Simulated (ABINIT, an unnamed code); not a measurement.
# AlN (P6_3mc): response to strain, field and displacements, part 4 of 4

Wanted: the second derivatives of the energy of AlN (P6_3mc) by strain, field and displacement.

ABINIT 10.8.3; DFT LDA, scalar-relativistic, plane waves, PseudoDojo norm-conserving pseudopotentials.

So far. Step 6 (Modes with the sum rule): The rule moves no optical mode by more than 0.1 cm⁻¹. Step 9 (Side by side: ABINIT PseudoDojo and the unnamed code, PseudoDojo): At the zone centre the largest difference (acoustic modes at Γ apart) is 0.008 % of the highest mode.

The database entry behind the starting cell differs from later determinations by our own check (inner coordinate u about 0.002 short), so it need not match the best structure at ambient conditions.

## (10) Finite strains in the unnamed code

Finite strains of the cell give the same constants by another road.

input.yaml reads:

```yaml
crystal:
  lattice:
    - [3.0822293359, 0.0, 0.0]
    - [-1.541114668, 2.6692889052, 0.0]
    - [0.0, 0.0, 4.933698791]
  atoms:
    - { symbol: Al, position: [0.3333333333, 0.6666666667, -0.0009779783] }
    - { symbol: Al, position: [0.6666666667, 0.3333333333, 0.4990220217] }
    - { symbol: "N", position: [0.3333333333, 0.6666666667, 0.3809779783] }
    - { symbol: "N", position: [0.6666666667, 0.3333333333, 0.8809779783] }
kpoints:
  mp_grid: { grid: [9, 9, 4] }
hamiltonian:
  xc: lda
  pseudopotentials: { kind: nc, accuracy: standard }
scf:
  occupations: { method: fixed }
output:
  forces: true
  stress: true
  eigenvalues: true
basis:
  ecutwfc: 979.61
elastic:
  mode: relaxed_ion
```

Command:

```
dft run input.yaml --threads 8 --pin off --max-ram 16384MiB --backend cpu --events-out ev --progress --plain --runs-dir out
```

Numbers of over 12 decimals in the logs are rounded to 6 here.

Output:

```text
[...]
Crystal: 4 atoms, lattice volume = 40.591 Å³
Basis set: ecut = 979.61 eV, 2827 PW (Γ)
Bands: 12, of which v1, the nominal top of the filled ones, is band 8 counted from 1 (7 counted from 0)
Symmetry: 12 space group operations
[...]
k-points: 36 of 324 (time reversal used)
[...]
SCF iter   1: F=—  HF=-702.197288 eV  |F-HF|=—  |Δ(HF+E_count)|=         —  Δρ=1.49e-1  dr2=1.05e1  ethr=3.10e-3  ⟨swp⟩=5.0  Hψ=2476  notcnv=0  defer=70
[...]
SCF iter  10: F=-698.980883 eV  HF=-698.980883 eV  |F-HF|=4.55e-13  |Δ(HF+E_count)|=  2.27e-13  Δρ=1.46e-9  dr2=2.43e-16  ethr=1.00e-12  ⟨swp⟩=6.1  Hψ=2440  notcnv=0
SCF 1 converged in 10 iterations: F = -698.980883 eV  dr2 = 2.43e-16
relax step   1: F+E_penalty+E_count = -698.98088338 eV  Δ(F+E_penalty+E_count) = +0.000e0 eV  max|allowed force component| = 2.620e-4 eV/Å  Δτ_max = 0.0000 Å  (10 SCF iters, accepted)
[...]
iter 1 solved again at ethr=3.75e-8 eV; its pass at ethr=3.10e-3 eV (dr2=5.99e-6 eV) is discarded
[...]
SCF iter   6: F=-698.980883 eV  HF=-698.980883 eV  |F-HF|=1.14e-13  |Δ(HF+E_count)|=  1.14e-13  Δρ=1.03e-8  dr2=3.35e-14  ethr=1.00e-12  ⟨swp⟩=4.2  Hψ=1449  notcnv=0
SCF 2 converged in 6 iterations: F = -698.980883 eV  dr2 = 3.35e-14
relax step   2: F+E_penalty+E_count = -698.98088339 eV  Δ(F+E_penalty+E_count) = -2.317e-9 eV  max|allowed force component| = 1.949e-4 eV/Å  Δτ_max = 0.0000 Å  (6 SCF iters, accepted)
[...]
SCF iter   5: F=-698.980883 eV  HF=-698.980883 eV  |F-HF|=3.41e-13  |Δ(HF+E_count)|=    0.00e0  Δρ=6.58e-9  dr2=6.18e-15  ethr=1.00e-12  ⟨swp⟩=4.8  Hψ=1518  notcnv=0
SCF 3 converged in 5 iterations: F = -698.980883 eV  dr2 = 6.18e-15
relax step   3: F+E_penalty+E_count = -698.98088339 eV  Δ(F+E_penalty+E_count) = -2.871e-9 eV  max|allowed force component| = 7.239e-8 eV/Å  Δτ_max = 0.0000 Å  (5 SCF iters, accepted)
[... from here on, the SCF cycles and remarks between the steps are left out ...]
relax step   1: F+E_penalty+E_count = -698.97991647 eV  Δ(F+E_penalty+E_count) = +0.000e0 eV  max|allowed force component| = 4.523e-2 eV/Å  Δτ_max = 0.0000 Å  (8 SCF iters, accepted)
relax step   2: F+E_penalty+E_count = -698.98004704 eV  Δ(F+E_penalty+E_count) = -1.306e-4 eV  max|allowed force component| = 2.217e-2 eV/Å  Δτ_max = 0.0029 Å  (8 SCF iters, accepted)
relax step   3: F+E_penalty+E_count = -698.98007907 eV  Δ(F+E_penalty+E_count) = -3.203e-5 eV  max|allowed force component| = 4.091e-4 eV/Å  Δτ_max = 0.0008 Å  (8 SCF iters, accepted)
relax step   4: F+E_penalty+E_count = -698.98007066 eV  Δ(F+E_penalty+E_count) = +8.413e-6 eV  max|allowed force component| = 9.787e-3 eV/Å  Δτ_max = 0.0006 Å  (7 SCF iters, rejected (line search))
relax step   5: F+E_penalty+E_count = -698.98007912 eV  Δ(F+E_penalty+E_count) = -4.791e-8 eV  max|allowed force component| = 6.488e-6 eV/Å  Δτ_max = 0.0001 Å  (7 SCF iters, accepted)
relax step   1: F+E_penalty+E_count = -698.98063177 eV  Δ(F+E_penalty+E_count) = +0.000e0 eV  max|allowed force component| = 2.241e-2 eV/Å  Δτ_max = 0.0000 Å  (8 SCF iters, accepted)
relax step   2: F+E_penalty+E_count = -698.98067187 eV  Δ(F+E_penalty+E_count) = -4.010e-5 eV  max|allowed force component| = 6.102e-4 eV/Å  Δτ_max = 0.0011 Å  (7 SCF iters, accepted)
relax step   3: F+E_penalty+E_count = -698.98067191 eV  Δ(F+E_penalty+E_count) = -3.670e-8 eV  max|allowed force component| = 3.624e-5 eV/Å  Δτ_max = 0.0000 Å  (6 SCF iters, accepted)
relax step   1: F+E_penalty+E_count = -698.98060332 eV  Δ(F+E_penalty+E_count) = +0.000e0 eV  max|allowed force component| = 2.202e-2 eV/Å  Δτ_max = 0.0000 Å  (8 SCF iters, accepted)
relax step   2: F+E_penalty+E_count = -698.98064245 eV  Δ(F+E_penalty+E_count) = -3.913e-5 eV  max|allowed force component| = 9.016e-4 eV/Å  Δτ_max = 0.0011 Å  (8 SCF iters, accepted)
relax step   3: F+E_penalty+E_count = -698.98064250 eV  Δ(F+E_penalty+E_count) = -5.193e-8 eV  max|allowed force component| = 4.541e-6 eV/Å  Δτ_max = 0.0000 Å  (6 SCF iters, accepted)
relax step   1: F+E_penalty+E_count = -698.97988930 eV  Δ(F+E_penalty+E_count) = +0.000e0 eV  max|allowed force component| = 4.363e-2 eV/Å  Δτ_max = 0.0000 Å  (8 SCF iters, accepted)
relax step   2: F+E_penalty+E_count = -698.98004395 eV  Δ(F+E_penalty+E_count) = -1.547e-4 eV  max|allowed force component| = 5.232e-4 eV/Å  Δτ_max = 0.0022 Å  (8 SCF iters, accepted)
relax step   3: F+E_penalty+E_count = -698.98004398 eV  Δ(F+E_penalty+E_count) = -2.543e-8 eV  max|allowed force component| = 1.607e-5 eV/Å  Δτ_max = 0.0000 Å  (6 SCF iters, accepted)
relax step   1: F+E_penalty+E_count = -698.97991034 eV  Δ(F+E_penalty+E_count) = +0.000e0 eV  max|allowed force component| = 5.385e-2 eV/Å  Δτ_max = 0.0000 Å  (8 SCF iters, accepted)
relax step   2: F+E_penalty+E_count = -698.98012413 eV  Δ(F+E_penalty+E_count) = -2.138e-4 eV  max|allowed force component| = 1.086e-3 eV/Å  Δτ_max = 0.0020 Å  (7 SCF iters, accepted)
relax step   3: F+E_penalty+E_count = -698.98012422 eV  Δ(F+E_penalty+E_count) = -8.830e-8 eV  max|allowed force component| = 1.227e-5 eV/Å  Δτ_max = 0.0000 Å  (6 SCF iters, accepted)
relax step   1: F+E_penalty+E_count = -698.98062759 eV  Δ(F+E_penalty+E_count) = +0.000e0 eV  max|allowed force component| = 2.644e-2 eV/Å  Δτ_max = 0.0000 Å  (8 SCF iters, accepted)
relax step   2: F+E_penalty+E_count = -698.98067979 eV  Δ(F+E_penalty+E_count) = -5.220e-5 eV  max|allowed force component| = 3.782e-5 eV/Å  Δτ_max = 0.0010 Å  (7 SCF iters, accepted)
relax step   1: F+E_penalty+E_count = -698.98058175 eV  Δ(F+E_penalty+E_count) = +0.000e0 eV  max|allowed force component| = 2.544e-2 eV/Å  Δτ_max = 0.0000 Å  (8 SCF iters, accepted)
relax step   2: F+E_penalty+E_count = -698.98063125 eV  Δ(F+E_penalty+E_count) = -4.950e-5 eV  max|allowed force component| = 5.179e-4 eV/Å  Δτ_max = 0.0010 Å  (7 SCF iters, accepted)
relax step   3: F+E_penalty+E_count = -698.98063127 eV  Δ(F+E_penalty+E_count) = -2.037e-8 eV  max|allowed force component| = 2.677e-6 eV/Å  Δτ_max = 0.0000 Å  (5 SCF iters, accepted)
relax step   1: F+E_penalty+E_count = -698.97988152 eV  Δ(F+E_penalty+E_count) = +0.000e0 eV  max|allowed force component| = 4.990e-2 eV/Å  Δτ_max = 0.0000 Å  (8 SCF iters, accepted)
relax step   2: F+E_penalty+E_count = -698.98007423 eV  Δ(F+E_penalty+E_count) = -1.927e-4 eV  max|allowed force component| = 7.683e-4 eV/Å  Δτ_max = 0.0019 Å  (8 SCF iters, accepted)
relax step   3: F+E_penalty+E_count = -698.98007427 eV  Δ(F+E_penalty+E_count) = -4.505e-8 eV  max|allowed force component| = 8.537e-6 eV/Å  Δτ_max = 0.0000 Å  (6 SCF iters, accepted)
relax step   1: F+E_penalty+E_count = -698.98058235 eV  Δ(F+E_penalty+E_count) = +0.000e0 eV  max|allowed force component| = 2.272e-2 eV/Å  Δτ_max = 0.0000 Å  (9 SCF iters, accepted)
relax step   2: F+E_penalty+E_count = -698.98061354 eV  Δ(F+E_penalty+E_count) = -3.119e-5 eV  max|allowed force component| = 3.490e-3 eV/Å  Δτ_max = 0.0008 Å  (8 SCF iters, accepted)
relax step   3: F+E_penalty+E_count = -698.98061422 eV  Δ(F+E_penalty+E_count) = -6.761e-7 eV  max|allowed force component| = 6.760e-5 eV/Å  Δτ_max = 0.0001 Å  (7 SCF iters, accepted)
relax step   4: F+E_penalty+E_count = -698.98061422 eV  Δ(F+E_penalty+E_count) = -1.991e-10 eV  max|allowed force component| = 2.617e-5 eV/Å  Δτ_max = 0.0000 Å  (5 SCF iters, accepted)
relax step   1: F+E_penalty+E_count = -698.98079569 eV  Δ(F+E_penalty+E_count) = +0.000e0 eV  max|allowed force component| = 1.129e-2 eV/Å  Δτ_max = 0.0000 Å  (8 SCF iters, accepted)
relax step   2: F+E_penalty+E_count = -698.98080365 eV  Δ(F+E_penalty+E_count) = -7.961e-6 eV  max|allowed force component| = 2.153e-4 eV/Å  Δτ_max = 0.0004 Å  (8 SCF iters, accepted)
relax step   3: F+E_penalty+E_count = -698.98080365 eV  Δ(F+E_penalty+E_count) = +3.484e-9 eV  max|allowed force component| = 2.999e-4 eV/Å  Δτ_max = 0.0000 Å  (6 SCF iters, rejected (line search))
relax step   4: F+E_penalty+E_count = -698.98080365 eV  Δ(F+E_penalty+E_count) = -3.205e-9 eV  max|allowed force component| = 1.535e-6 eV/Å  Δτ_max = 0.0000 Å  (6 SCF iters, accepted)
relax step   1: F+E_penalty+E_count = -698.98079569 eV  Δ(F+E_penalty+E_count) = +0.000e0 eV  max|allowed force component| = 1.129e-2 eV/Å  Δτ_max = 0.0000 Å  (9 SCF iters, accepted)
relax step   2: F+E_penalty+E_count = -698.98080365 eV  Δ(F+E_penalty+E_count) = -7.964e-6 eV  max|allowed force component| = 5.949e-5 eV/Å  Δτ_max = 0.0004 Å  (7 SCF iters, accepted)
relax step   3: F+E_penalty+E_count = -698.98080365 eV  Δ(F+E_penalty+E_count) = -2.087e-10 eV  max|allowed force component| = 4.968e-6 eV/Å  Δτ_max = 0.0000 Å  (5 SCF iters, accepted)
relax step   1: F+E_penalty+E_count = -698.98058235 eV  Δ(F+E_penalty+E_count) = +0.000e0 eV  max|allowed force component| = 2.272e-2 eV/Å  Δτ_max = 0.0000 Å  (9 SCF iters, accepted)
relax step   2: F+E_penalty+E_count = -698.98061422 eV  Δ(F+E_penalty+E_count) = -3.186e-5 eV  max|allowed force component| = 1.210e-4 eV/Å  Δτ_max = 0.0007 Å  (8 SCF iters, accepted)
SCF iter   1: F=—  HF=-698.980614 eV  |F-HF|=—  |Δ(HF+E_count)|=         —  Δρ=7.56e-7  dr2=2.07e-10  ethr=1.78e-11  ⟨swp⟩=5.0  Hψ=6634  notcnv=0
[...]
SCF iter   5: F=-698.980614 eV  HF=-698.980614 eV  |F-HF|=2.27e-13  |Δ(HF+E_count)|=  1.14e-13  Δρ=1.32e-8  dr2=5.62e-14  ethr=1.00e-12  ⟨swp⟩=5.0  Hψ=4119  notcnv=0
SCF 54 converged in 5 iterations: F = -698.980614 eV  dr2 = 5.62e-14
relax step   3: F+E_penalty+E_count = -698.98061422 eV  Δ(F+E_penalty+E_count) = -8.177e-10 eV  max|allowed force component| = 2.672e-5 eV/Å  Δτ_max = 0.0000 Å  (5 SCF iters, accepted)
[...]
SCF iter   2: F=-698.980614 eV  HF=-698.980614 eV  |F-HF|=2.27e-13  |Δ(HF+E_count)|=  1.14e-13  Δρ=6.73e-9  dr2=1.25e-14  ethr=1.00e-12  ⟨swp⟩=5.0  Hψ=4152  notcnv=0
SCF 55 converged in 2 iterations: F = -698.980614 eV  dr2 = 1.25e-14
SCF converged after 8 iterations
Free energy (F): -698.980883 eV
[...]
Internal energy: -698.980883 eV  (E = F + TS)
E sigma→0 (E₀):  -698.980883 eV
Fermi energy:    7.135265 eV
[...]
--- Stress (GPa, compression-positive) ---
       -0.001838       0.000000       0.000000
       -0.000000      -0.001838       0.000000
        0.000000       0.000000      -0.005898
  P = ⅓ Tr σ = -0.0032 GPa (-0.032 kbar)
--- Band table (eV; the first three rows and the last of 36) ---
  k-point 0: bands = [... 4 lower, 6.2426, 6.9072, 6.9072, 7.1353, 11.6259, 13.9352, 17.8356, 18.3150]
  k-point 1: bands = [... 4 lower, 6.3351, 6.3351, 6.8050, 6.8050, 12.5480, 14.0708, 17.4919, 18.2847]
  k-point 2: bands = [... 4 lower, 6.5652, 6.5652, 6.5652, 6.5652, 13.8052, 13.8052, 17.5162, 17.5162]
  k-point 35: bands = [... 4 lower, 3.1201, 3.1201, 6.3209, 6.3209, 14.5381, 14.5381, 15.0261, 15.0261]
--- Elastic constants: 3 strain directions × 4 members + reference (group order 12) ---
  dense FFT box of the reference and of every strained cell: 32×32×54
  strains applied: 11, 33, 23; error gains: componentwise 1.00 (the most a stress slope's error grows in a printed constant), spectral 1.41 (1 for all six strains in a standard setting)
  reference relaxed by the batch: 3 steps; max|allowed force component| 2.62e-4 eV/Å at the deck's positions, 7.24e-8 at the last accepted step, 2.46e-8 by the solve of record
  largest displacement 9.9e-6 Å; the constants are those of the deck's cell at these positions:
  atoms:
    - { symbol: Al, position: [0.333333, 0.666667, -0.000975971] }
    - { symbol: Al, position: [0.666667, 0.333333, 0.499024] }
    - { symbol: N, position: [0.333333, 0.666667, 0.380976] }
    - { symbol: N, position: [0.666667, 0.333333, 0.880976] }
  C = ∂σ_k/∂η_j (tension-positive GPa; Voigt order 11 22 33 23 13 12):
       399.849    141.684    109.882      0.000      0.000      0.000
       141.684    399.849    109.882      0.000      0.000      0.000
       109.719    109.719    374.424      0.000      0.000      0.000
         0.000      0.000      0.000    118.042     -0.000      0.000
        -0.000     -0.000     -0.000     -0.000    118.042      0.000
         0.000      0.000      0.000      0.000      0.000    129.083
  reference stress σ⁰ (GPa):      0.002      0.002      0.006     -0.000     -0.000     -0.000
  C* (energy form; C + prestress term) asymmetry max|C*_kj − C*_jk| = 1.587e-1 GPa — a small one proves nothing (zero by symmetry where the batch's group is 432, −43m or m−3m); a large one is finite-difference/SCF noise where every solve meets its electron count
  moduli (Voigt/Reuss/Hill, GPa): K = 210.74/209.89/210.31   G = 127.22/126.53/126.88   E = 316.91   ν = 0.249
  mechanically stable: yes (min eigenvalue of sym C = 118.04 GPa)
  strain η (Voigt 11):  stress-route row diagonal C_11 = 399.85 GPa, energy-path curvature d²(F+E_count+ΔE)/dδ²/Ω₀ = 399.68 GPa
    cells at ±δ against ±2δ: C11 399.81 and 399.68 GPa, apart by 0.03 % of the column's largest entry
         δ    σ_11 (GPa)             F (eV)   n_scf  n_hpsi   n_pw
    -4.000e-3      -1.6120        -698.9800791       2    9256   2843   relax 5 steps, max|allowed force component| 6.49e-6 eV/Å
    -2.000e-3      -0.8014        -698.9806719       2    9176   2847   relax 3 steps, max|allowed force component| 3.62e-5 eV/Å
     2.000e-3       0.7979        -698.9806425       2    9141   2861   relax 3 steps, max|allowed force component| 4.54e-6 eV/Å
     4.000e-3       1.5855        -698.9800440       2    9232   2871   relax 3 steps, max|allowed force component| 1.61e-5 eV/Å
[...]
δ    σ_33 (GPa)             F (eV)   n_scf  n_hpsi   n_pw
    -4.000e-3      -1.4888        -698.9801242       2    4387   2835   relax 3 steps, max|allowed force component| 1.23e-5 eV/Å
    -2.000e-3      -0.7414        -698.9806798       2    4374   2843   relax 2 steps, max|allowed force component| 3.78e-5 eV/Å
     2.000e-3       0.7563        -698.9806313       2    4503   2859   relax 3 steps, max|allowed force component| 2.68e-6 eV/Å
     4.000e-3       1.5060        -698.9800743       2    4399   2865   relax 3 steps, max|allowed force component| 8.54e-6 eV/Å
[...]
δ    σ_23 (GPa)             F (eV)   n_scf  n_hpsi   n_pw
    -4.000e-3      -0.4720        -698.9806142       2   11808   2854   relax 4 steps, max|allowed force component| 2.62e-5 eV/Å
    -2.000e-3      -0.2361        -698.9808037       2   11540   2855   relax 4 steps, max|allowed force component| 1.54e-6 eV/Å
     2.000e-3       0.2361        -698.9808037       2   11678   2855   relax 3 steps, max|allowed force component| 4.97e-6 eV/Å
     4.000e-3       0.4720        -698.9806142       2   11789   2854   relax 3 steps, max|allowed force component| 2.67e-5 eV/Å
```

Wall time 3.5 min (8 threads of Arm Neoverse V1, shared host); peak memory 0.49 GiB.

Read from the output:

```yaml
pressure: -0.003191 GPa
```

The Voigt bulk modulus by finite strains is 210.7 GPa.

## (11) Side by side

The two runs side by side. Further quantities:

```csv
quantity,ABINIT,unnamed code
C11 (GPa),398.4,399.9
C12 (GPa),141.2,141.7
C13 (GPa),108.5,109.9
C22 (GPa),398.4,399.9
C23 (GPa),108.5,109.9
C33 (GPa),372.7,374.4
C44 (GPa),116.8,118
C55 (GPa),116.8,118
C66 (GPa),128.6,129.1
```

## (12) Outcome

* space group after relaxation: P6_3mc
* volume per atom: 10.1 Å³
* highest optical zone-centre mode (no LO-TO term): 735.9 cm⁻¹
* lowest optical zone-centre mode: 241.6 cm⁻¹
* highest mode moved by the LO-TO term: 920.2 cm⁻¹
* mean high-frequency dielectric constant: 4.42
* largest Born charge in size (third of the trace): 2.56 e
* mean static dielectric constant: 8.39
* C11, C33, C44, C12 (relaxed ions): 398.4, 372.7, 116.8, 141.2 GPa
* imaginary optical modes at the zone centre (no q mesh in this session): none
* largest difference from the unnamed code, PseudoDojo: 0.06 cm⁻¹

What this shows: AlN (P6_3mc) has a bulk modulus of 209.6 GPa (Voigt mean, relaxed ions). Its largest piezoelectric constant is 1.7 C/m² in size. At the LDA level the optical modes of AlN (P6_3mc) at the zone centre (no LO-TO term) run from 242 to 736 cm⁻¹. Along the directions run, the highest mode that the macroscopic field moves lies at 920 cm⁻¹. Lattice motion raises the mean dielectric constant from 4.422 to 8.388. Letting the ions relax under strain lowers the stiffness by up to 100 GPa. Strain response and finite strains agree within 0.4 % of the largest constant. The Born charge of Al is 2.562 e against a formal charge of +3, somewhat under it. ABINIT PseudoDojo and the unnamed code, PseudoDojo agree to 0.06 cm⁻¹ (0.008 % of the highest mode compared) on all solved modes but the acoustic ones at Γ, without the LO-TO term. These are harmonic frequencies at zero temperature: anharmonic shifts and linewidths and thermal expansion are left out. The unnamed code warns that the cutoff lies 14 % under the one recommended for these files; agreement at one cutoff is not convergence. The unnamed code's log warns that force constants on this k mesh are to be taken as unconverged, an error that the frequencies of both programs share.

[Host names and launcher messages were left out of these logs when they were recorded.]

[Logs are printed without paths, hosts, clocks, repeated set-up lines and the standing remarks that a program may print on its own settings, such as how far it seeks lower states.]

[Hosts, paths, dates, database ids (printed as entryN), source tags and the programs' standing remarks are cut or masked in the printed files.]
